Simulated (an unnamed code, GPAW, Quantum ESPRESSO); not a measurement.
# Monolayer SrHI: surface electronic structure, part 4 of 7

Aim: the bands that angle-resolved photoemission would see on monolayer SrHI, and the vacuum level. Spin–orbit coupling is left out of the bands unless a step names it.

unnamed code, Quantum ESPRESSO 7.5 and GPAW 26.7.0; DFT, LDA, plane-wave PAW, default files, scalar-relativistic (the session's first sound run).

So far. Step 3 (Relaxing the atoms): Moves this large partly reflect the lattice, which isn't this functional's own: the parent crystal stands at -1.9 GPa. Step 4 (Layer-resolved bands, DOS and potential): The largest force component on a free atom is 0.092 eV/Å. The relaxation held a dispersion term that this run leaves out, so the two needn't agree; the term doesn't enter the levels.

## Step 7: Projected DOS and spectra

Level of this step: DFT, LDA, plane waves, ultrasoft GBRV pseudopotentials, scalar-relativistic (Quantum ESPRESSO).

projwfc.x splits the states by atom and shell, which the spectra need, since each shell has its own cross section.

projwfc.in reads:

```
&projwfc
  prefix = 'pes'
  outdir = './tmp'
  filpdos = 'pes'
  ngauss = 0
  degauss = 0.00882
  DeltaE = 0.05
  Emin = -29.49
  Emax = 12.51
/
```

The run is started by

```bash
> OMP_NUM_THREADS=1 mpirun -n 4 projwfc.x -in projwfc.in > projwfc.out
```

What it wrote:

```text
[banner, memory and clock lines left out]
Program PROJWFC v.7.5 starts

          URL

     ./tmp/pes.save/

     IMPORTANT: XC functional enforced from input :
     Exchange-correlation= PZ
                           (   1   1   0   0   0   0   0)
     Any further DFT definition will be discarded
     Please, verify this is what you really want

     Check: negative core charge=   -0.000002

     negative rho (up, down):  1.260E-01 0.000E+00

     Gaussian broadening (read from input): ngauss,degauss=   0    0.008820

     Calling projwave ....
     one sub-group per band group will be used

     linear algebra parallelized on   4 procs

  Problem Sizes
  natomwfc =           36
  nx       =           18
  nbnd     =           28
  nkstot   =           10
  npwx     =         2833
  nkb      =           76

     Atomic states used for projection
     (read from pseudopotential files):

     state #   1: atom   1 (I  ), wfc  1 (l=0 m= 1)
     state #   2: atom   1 (I  ), wfc  2 (l=1 m= 1)
     state #   3: atom   1 (I  ), wfc  2 (l=1 m= 2)
     state #   4: atom   1 (I  ), wfc  2 (l=1 m= 3)
     state #   5: atom   2 (Sr ), wfc  1 (l=0 m= 1)
     state #   6: atom   2 (Sr ), wfc  2 (l=1 m= 1)
     state #   7: atom   2 (Sr ), wfc  2 (l=1 m= 2)
     state #   8: atom   2 (Sr ), wfc  2 (l=1 m= 3)
     state #   9: atom   2 (Sr ), wfc  3 (l=2 m= 1)
     state #  10: atom   2 (Sr ), wfc  3 (l=2 m= 2)
     state #  11: atom   2 (Sr ), wfc  3 (l=2 m= 3)
     state #  12: atom   2 (Sr ), wfc  3 (l=2 m= 4)
     state #  13: atom   2 (Sr ), wfc  3 (l=2 m= 5)
     state #  14: atom   2 (Sr ), wfc  4 (l=0 m= 1)
     state #  15: atom   2 (Sr ), wfc  5 (l=1 m= 1)
     state #  16: atom   2 (Sr ), wfc  5 (l=1 m= 2)
     state #  17: atom   2 (Sr ), wfc  5 (l=1 m= 3)
     state #  18: atom   3 (H  ), wfc  1 (l=0 m= 1)
     state #  19: atom   4 (H  ), wfc  1 (l=0 m= 1)
     state #  20: atom   5 (Sr ), wfc  1 (l=0 m= 1)
     state #  21: atom   5 (Sr ), wfc  2 (l=1 m= 1)
     state #  22: atom   5 (Sr ), wfc  2 (l=1 m= 2)
     state #  23: atom   5 (Sr ), wfc  2 (l=1 m= 3)
     state #  24: atom   5 (Sr ), wfc  3 (l=2 m= 1)
     state #  25: atom   5 (Sr ), wfc  3 (l=2 m= 2)
     state #  26: atom   5 (Sr ), wfc  3 (l=2 m= 3)
     state #  27: atom   5 (Sr ), wfc  3 (l=2 m= 4)
     state #  28: atom   5 (Sr ), wfc  3 (l=2 m= 5)
     state #  29: atom   5 (Sr ), wfc  4 (l=0 m= 1)
     state #  30: atom   5 (Sr ), wfc  5 (l=1 m= 1)
     state #  31: atom   5 (Sr ), wfc  5 (l=1 m= 2)
     state #  32: atom   5 (Sr ), wfc  5 (l=1 m= 3)
     state #  33: atom   6 (I  ), wfc  1 (l=0 m= 1)
     state #  34: atom   6 (I  ), wfc  2 (l=1 m= 1)
     state #  35: atom   6 (I  ), wfc  2 (l=1 m= 2)
     state #  36: atom   6 (I  ), wfc  2 (l=1 m= 3)

 k =   0.0000000000  0.0000000000  0.0000000000
==== e(   1) =   -35.42992 eV ====
     psi = 0.469*[#   5]+0.469*[#  20]+0.014*[#  15]+0.014*[#  30]+0.009*[#  14]
          +0.009*[#  29]+0.006*[#  18]+0.006*[#  19]+0.001*[#   9]+0.001*[#  24]

    |psi|^2 = 1.000
==== e(   2) =   -35.38598 eV ====
     psi = 0.455*[#   5]+0.455*[#  20]+0.026*[#  15]+0.026*[#  30]+0.015*[#  14]
          +0.015*[#  29]+0.003*[#   9]+0.003*[#  24]
    |psi|^2 = 1.000
==== e(   3) =   -17.65642 eV ====
     psi = 0.486*[#   6]+0.486*[#  21]+0.008*[#  18]+0.008*[#  19]+0.003*[#   9]
          +0.003*[#  24]+0.001*[#   1]+0.001*[#  33]+0.001*[#  15]+0.001*[#  30]

    |psi|^2 = 1.000
==== e(   4) =   -17.51052 eV ====
     psi = 0.244*[#   7]+0.244*[#   8]+0.244*[#  22]+0.244*[#  23]+0.004*[#  16]
          +0.004*[#  17]+0.004*[#  31]+0.004*[#  32]+0.001*[#   3]+0.001*[#   4]
          +0.001*[#  35]+0.001*[#  36]
    |psi|^2 = 1.000
==== e(   5) =   -17.51052 eV ====
     psi = 0.244*[#   7]+0.244*[#   8]+0.244*[#  22]+0.244*[#  23]+0.004*[#  16]
          +0.004*[#  17]+0.004*[#  31]+0.004*[#  32]+0.001*[#   3]+0.001*[#   4]
          +0.001*[#  35]+0.001*[#  36]
    |psi|^2 = 1.000
==== e(   6) =   -17.48848 eV ====
     psi = 0.484*[#   6]+0.484*[#  21]+0.007*[#  14]+0.007*[#  29]+0.004*[#   1]
          +0.004*[#  33]+0.003*[#   9]+0.003*[#  24]+0.002*[#  15]+0.002*[#  30]

    |psi|^2 = 1.000
==== e(   7) =   -17.34786 eV ====
     psi = 0.244*[#   7]+0.244*[#   8]+0.244*[#  22]+0.244*[#  23]+0.005*[#  16]
          +0.005*[#  17]+0.005*[#  31]+0.005*[#  32]
    |psi|^2 = 1.000
==== e(   8) =   -17.34786 eV ====
     psi = 0.244*[#   7]+0.244*[#   8]+0.244*[#  22]+0.244*[#  23]+0.005*[#  16]
          +0.005*[#  17]+0.005*[#  31]+0.005*[#  32]
    |psi|^2 = 1.000
==== e(   9) =   -13.45850 eV ====
     psi = 0.395*[#   1]+0.395*[#  33]+0.095*[#  14]+0.095*[#  29]+0.006*[#  15]
          +0.006*[#  30]+0.002*[#   5]+0.002*[#  20]+0.001*[#  18]+0.001*[#  19]

    |psi|^2 = 1.000
==== e(  10) =   -13.35520 eV ====
     psi = 0.361*[#   1]+0.361*[#  33]+0.082*[#  15]+0.082*[#  30]+0.023*[#   9]
          +0.023*[#  24]+0.022*[#  14]+0.022*[#  29]+0.011*[#   6]+0.011*[#  21]
          +0.002*[#   5]+0.002*[#  20]
    |psi|^2 = 1.000
==== e(  11) =    -5.18515 eV ====
     psi = 0.127*[#  18]+0.127*[#  19]+0.122*[#   2]+0.122*[#  34]+0.091*[#  14]
          +0.091*[#  29]+0.084*[#  15]+0.084*[#  30]+0.023*[#   1]+0.023*[#  33]
          +0.022*[#   9]+0.022*[#  24]+0.021*[#   5]+0.021*[#  20]+0.009*[#   6]
          +0.009*[#  21]
    |psi|^2 = 0.998
==== e(  12) =    -3.65890 eV ====
     psi = 0.367*[#   2]+0.367*[#  34]+0.122*[#   9]+0.122*[#  24]+0.006*[#   1]
          +0.006*[#  33]+0.002*[#  15]+0.002*[#  30]+0.001*[#   6]+0.001*[#  21]
          +0.001*[#   5]+0.001*[#  20]
    |psi|^2 = 0.997
==== e(  13) =    -3.18919 eV ====
     psi = 0.253*[#  18]+0.253*[#  19]+0.245*[#  12]+0.245*[#  27]
    |psi|^2 = 0.997
==== e(  14) =    -2.79618 eV ====
     psi = 0.229*[#   3]+0.229*[#   4]+0.229*[#  35]+0.229*[#  36]+0.019*[#  10]
          +0.019*[#  11]+0.019*[#  25]+0.019*[#  26]+0.001*[#   7]+0.001*[#   8]
          +0.001*[#  22]+0.001*[#  23]
    |psi|^2 = 0.997
==== e(  15) =    -2.79618 eV ====
     psi = 0.229*[#   3]+0.229*[#   4]+0.229*[#  35]+0.229*[#  36]+0.019*[#  10]
          +0.019*[#  11]+0.019*[#  25]+0.019*[#  26]+0.001*[#   7]+0.001*[#   8]
          +0.001*[#  22]+0.001*[#  23]
    |psi|^2 = 0.997
==== e(  16) =    -2.72280 eV ====
     psi = 0.241*[#   3]+0.241*[#   4]+0.241*[#  35]+0.241*[#  36]+0.005*[#  10]
          +0.005*[#  11]+0.005*[#  25]+0.005*[#  26]+0.003*[#  16]+0.003*[#  17]
          +0.003*[#  31]+0.003*[#  32]
    |psi|^2 = 0.996
[...]
psi = 0.241*[#   3]+0.241*[#   4]+0.241*[#  35]+0.241*[#  36]+0.005*[#  10]
          +0.005*[#  11]+0.005*[#  25]+0.005*[#  26]+0.003*[#  16]+0.003*[#  17]
          +0.003*[#  31]+0.003*[#  32]
[...]
+0.002*[#  20]+0.001*[#   6]+0.001*[#  21]
[...]
k =   0.0000000000  0.3333333333  0.0000000000
[...]
+0.001*[#  19]
[...]
+0.002*[#  32]
[...]
+0.001*[#   1]
[...]
+0.002*[#  26]
[...]
+0.001*[#  36]
[...]
+0.007*[#  17]+0.007*[#  31]+0.007*[#  32]
[...]
+0.005*[#  23]+0.002*[#   5]+0.002*[#  20]
[...]
+0.002*[#   7]+0.002*[#   8]+0.002*[#  22]+0.002*[#  23]
[...]
+0.003*[#  23]+0.003*[#   2]+0.003*[#  34]
[...]
+0.002*[#  17]+0.002*[#  31]+0.002*[#  32]
[...]
+0.049*[#  28]
[...]
+0.001*[#  27]
[...]
+0.003*[#  30]+0.003*[#  18]+0.003*[#  19]
[...]
+0.005*[#  10]+0.005*[#  11]+0.005*[#  25]+0.005*[#  26]
[...]
+0.001*[#  14]+0.001*[#  29]+0.001*[#  18]+0.001*[#  19]
[...]
+0.002*[#  29]+0.002*[#  34]+0.001*[#   9]+0.001*[#  24]
[...]
+0.003*[#  31]+0.003*[#  32]+0.002*[#   2]+0.002*[#  34]
[...]
+0.001*[#  32]
[...]
k =   0.0000000000 -0.5000000000  0.0000000000
[...]
+0.008*[#  17]+0.008*[#  31]+0.008*[#  32]
[...]
+0.008*[#  17]+0.008*[#  31]+0.008*[#  32]
[...]
+0.007*[#  30]+0.005*[#   9]+0.005*[#  24]
[...]
k =   0.1666666667  0.1666666667  0.0000000000
[...]
+0.002*[#  29]
[...]
+0.001*[#  36]
[...]
+0.001*[#  20]
[...]
+0.005*[#  23]
[...]
+0.001*[#  24]
[...]
+0.001*[#  23]
[...]
k =   0.1666666667  0.3333333333  0.0000000000
[...]
k =   0.1666666667 -0.5000000000  0.0000000000
[...]
k =   0.3333333333  0.3333333333  0.0000000000
[...]
+0.001*[#   5]+0.001*[#  20]
[...]
+0.001*[#   6]+0.001*[#  21]
[...]
k =   0.3333333333 -0.5000000000  0.0000000000
[...]
+0.001*[#   6]+0.001*[#  21]
[...]
+0.001*[#   6]+0.001*[#  21]
[...]
+0.002*[#  31]+0.002*[#  32]+0.002*[#  18]+0.002*[#  19]
[...]
+0.002*[#  31]+0.002*[#  32]+0.002*[#  18]+0.002*[#  19]
[...]
+0.008*[#  31]+0.008*[#  32]+0.005*[#  15]+0.005*[#  30]
[...]
+0.008*[#  31]+0.008*[#  32]+0.005*[#  15]+0.005*[#  30]
[...]
k =  -0.5000000000 -0.5000000000  0.0000000000
[...]
+0.010*[#  28]+0.004*[#   9]+0.004*[#  24]
[...]
+0.010*[#  28]+0.004*[#   9]+0.004*[#  24]
[...]
+0.002*[#  26]+0.002*[#  35]+0.002*[#  36]
[...]
+0.002*[#  26]+0.002*[#  35]+0.002*[#  36]
[...]
+0.004*[#  30]
[...]
+0.004*[#  30]
[...]
+0.002*[#  36]
[...]
+0.002*[#  36]
[...]
+0.002*[#  11]+0.002*[#  25]+0.002*[#  26]
[...]
+0.002*[#  11]+0.002*[#  25]+0.002*[#  26]
[...]
+0.003*[#  23]
[...]
+0.003*[#  23]
[...]
+0.001*[#  30]
[...]
+0.001*[#  30]
[...]
+0.007*[#   8]+0.007*[#  22]+0.007*[#  23]
[...]
+0.007*[#   8]+0.007*[#  22]+0.007*[#  23]
[...]
psi = 0.218*[#  14]+0.218*[#  29]+0.103*[#   9]+0.103*[#  24]+0.065*[#  13]
          +0.065*[#  28]+0.048*[#   2]+0.048*[#  34]+0.027*[#  15]+0.027*[#  30]
          +0.018*[#   1]+0.018*[#  33]
[...]
psi = 0.218*[#  14]+0.218*[#  29]+0.103*[#   9]+0.103*[#  24]+0.065*[#  13]
          +0.065*[#  28]+0.048*[#   2]+0.048*[#  34]+0.027*[#  15]+0.027*[#  30]
          +0.018*[#   1]+0.018*[#  33]
[...]
==== e(  21) =     3.82053 eV ====
     psi = 0.205*[#  13]+0.205*[#  28]+0.118*[#  15]+0.118*[#  30]+0.048*[#   9]
          +0.048*[#  24]+0.043*[#   1]+0.043*[#  33]+0.035*[#   2]+0.035*[#  34]
          +0.012*[#  14]+0.012*[#  29]+0.004*[#   5]+0.004*[#  20]
    |psi|^2 = 0.931
==== e(  22) =     3.82053 eV ====
     psi = 0.205*[#  13]+0.205*[#  28]+0.118*[#  15]+0.118*[#  30]+0.048*[#   9]
          +0.048*[#  24]+0.043*[#   1]+0.043*[#  33]+0.035*[#   2]+0.035*[#  34]
          +0.012*[#  14]+0.012*[#  29]+0.004*[#   5]+0.004*[#  20]
    |psi|^2 = 0.931
==== e(  23) =     4.89548 eV ====
     psi = 0.030*[#  10]+0.030*[#  11]+0.030*[#  25]+0.030*[#  26]+0.010*[#   3]
          +0.010*[#   4]+0.010*[#  35]+0.010*[#  36]+0.006*[#  16]+0.006*[#  17]
          +0.006*[#  31]+0.006*[#  32]
    |psi|^2 = 0.185
==== e(  24) =     4.89548 eV ====
     psi = 0.030*[#  10]+0.030*[#  11]+0.030*[#  25]+0.030*[#  26]+0.010*[#   3]
          +0.010*[#   4]+0.010*[#  35]+0.010*[#  36]+0.006*[#  16]+0.006*[#  17]
          +0.006*[#  31]+0.006*[#  32]
    |psi|^2 = 0.185
==== e(  25) =     4.90021 eV ====
     psi = 0.311*[#   9]+0.311*[#  24]+0.122*[#  14]+0.122*[#  29]+0.025*[#  15]
          +0.025*[#  30]+0.010*[#   5]+0.010*[#  20]+0.006*[#   2]+0.006*[#  34]
          +0.003*[#   1]+0.003*[#  33]+0.002*[#  13]+0.002*[#  28]
    |psi|^2 = 0.957
==== e(  26) =     4.90021 eV ====
     psi = 0.311*[#   9]+0.311*[#  24]+0.122*[#  14]+0.122*[#  29]+0.025*[#  15]
          +0.025*[#  30]+0.010*[#   5]+0.010*[#  20]+0.006*[#   2]+0.006*[#  34]
          +0.003*[#   1]+0.003*[#  33]+0.002*[#  13]+0.002*[#  28]
    |psi|^2 = 0.957
==== e(  27) =     5.46905 eV ====
     psi = 0.496*[#  12]+0.496*[#  27]
    |psi|^2 = 0.992
==== e(  28) =     5.46905 eV ====
     psi = 0.496*[#  12]+0.496*[#  27]
    |psi|^2 = 0.992

Lowdin Charges:

     Atom #   1: total charge =   6.6277, s =  1.5941,
     Atom #   1: total charge =   6.6277, p =  5.0336, pz=  1.7286, px=  1.6525, py=  1.6525,
     Atom #   1: total charge =   6.6277, d =  0.0000, dz2=  0.0000, dxz=  0.0000, dyz=  0.0000, dx2-y2=  0.0000, dxy=  0.0000,
     Atom #   2: total charge =  10.3183, s =  2.1670,
     Atom #   2: total charge =  10.3183, p =  6.7238, pz=  2.2254, px=  2.2492, py=  2.2492,
     Atom #   2: total charge =  10.3183, d =  1.4275, dz2=  0.1808, dxz=  0.3219, dyz=  0.3219, dx2-y2=  0.3391, dxy=  0.2638,
     Atom #   3: total charge =   1.0300, s =  1.0300,
     Atom #   3: total charge =   1.0300, p =  0.0000, pz=  0.0000, px=  0.0000, py=  0.0000,
     Atom #   3: total charge =   1.0300, d =  0.0000, dz2=  0.0000, dxz=  0.0000, dyz=  0.0000, dx2-y2=  0.0000, dxy=  0.0000,
     Atom #   4: total charge =   1.0300, s =  1.0300,
     Atom #   4: total charge =   1.0300, p =  0.0000, pz=  0.0000, px=  0.0000, py=  0.0000,
     Atom #   4: total charge =   1.0300, d =  0.0000, dz2=  0.0000, dxz=  0.0000, dyz=  0.0000, dx2-y2=  0.0000, dxy=  0.0000,
     Atom #   5: total charge =  10.3183, s =  2.1670,
     Atom #   5: total charge =  10.3183, p =  6.7238, pz=  2.2254, px=  2.2492, py=  2.2492,
     Atom #   5: total charge =  10.3183, d =  1.4275, dz2=  0.1808, dxz=  0.3219, dyz=  0.3219, dx2-y2=  0.3391, dxy=  0.2638,
     Atom #   6: total charge =   6.6277, s =  1.5941,
     Atom #   6: total charge =   6.6277, p =  5.0336, pz=  1.7286, px=  1.6525, py=  1.6525,
     Atom #   6: total charge =   6.6277, d =  0.0000, dz2=  0.0000, dxz=  0.0000, dyz=  0.0000, dx2-y2=  0.0000, dxy=  0.0000,
     Spilling Parameter:   0.0013
```

This step gave:

| Item | Value |
| --- | --- |
| gap from the DOS mesh | 3.477 eV |
| share of occupied states in no projected shell | 0.0017 of the occupied states in the window |

Maxima picked by a test of local sharpness, so broad peaks and shoulders can be missing; peaks within 0.45 eV of a curve's cut are left out. Valence peaks, by row:

| photon energy (eV) | binding energy (eV) | height (% of the maximum within 13 eV) | main shell | its share (%) |
| --- | --- | --- | --- | --- |
| 21.2 | 3.095 | 22.48 | I 5p | 56.89 |
| 21.2 | 1.645 | 100 | I 5p | 78.49 |
| 21.2 | 1.045 | 69.78 | I 5p | 61.14 |
| 21.2 | 0.1953 | 27.14 | I 5p | 65.15 |
| 40.8 | 15.8 | 220.3 | Sr 4p | 99.22 |
| 40.8 | 11.55 | 13.4 | I 5s | 54.38 |
| 40.8 | 3.095 | 23.59 | I 5p | 55.45 |
| 40.8 | 1.645 | 100 | I 5p | 80.29 |
| 40.8 | 1.045 | 70.89 | I 5p | 61.56 |
| 40.8 | 0.1953 | 29.01 | I 5p | 62.35 |
| 1487 | 15.8 | 216.7 | Sr 4p | 99.31 |
| 1487 | 11.55 | 46.03 | I 5s | 89.45 |
| 1487 | 1.645 | 100 | I 5p | 92.73 |
| 1487 | 1.095 | 56.86 | I 5p | 90.96 |
| 1487 | 0.1953 | 22.43 | I 5p | 93.14 |
| 5415 | 15.8 | 147.6 | Sr 4p | 98.93 |
| 5415 | 11.55 | 63.56 | I 5s | 95.33 |
| 5415 | 1.645 | 100 | I 5p | 96.52 |
| 5415 | 1.095 | 55.4 | I 5p | 97.17 |
| 5415 | 0.1953 | 22.58 | I 5p | 96.29 |

Spectra as before, but with a recipe of its own (widths, and in some runs the light), which changes peak heights and what is resolved: Gaussian 0.1 eV, Lorentzian 0.2 eV plus 0.05 times the binding energy, unpolarised light, analyser at 60°, emission 45° from the normal, Fermi edge at 300 K; some photon energies differ too.

(Part 4 of 7 ends here.)

[Logs are printed without paths, hosts, clocks, repeated set-up lines and the standing remarks that a program may print on its own settings, such as how far it seeks lower states.]

[Hosts, paths, dates, database ids (printed as entryN), source tags and the programs' standing remarks are cut or masked in the printed files.]

[Maps of the electrostatic potential energy from the unnamed code leave out the sawtooth potential of an applied field or a dipole correction, so their vacuum need not be flat; work functions include it.]
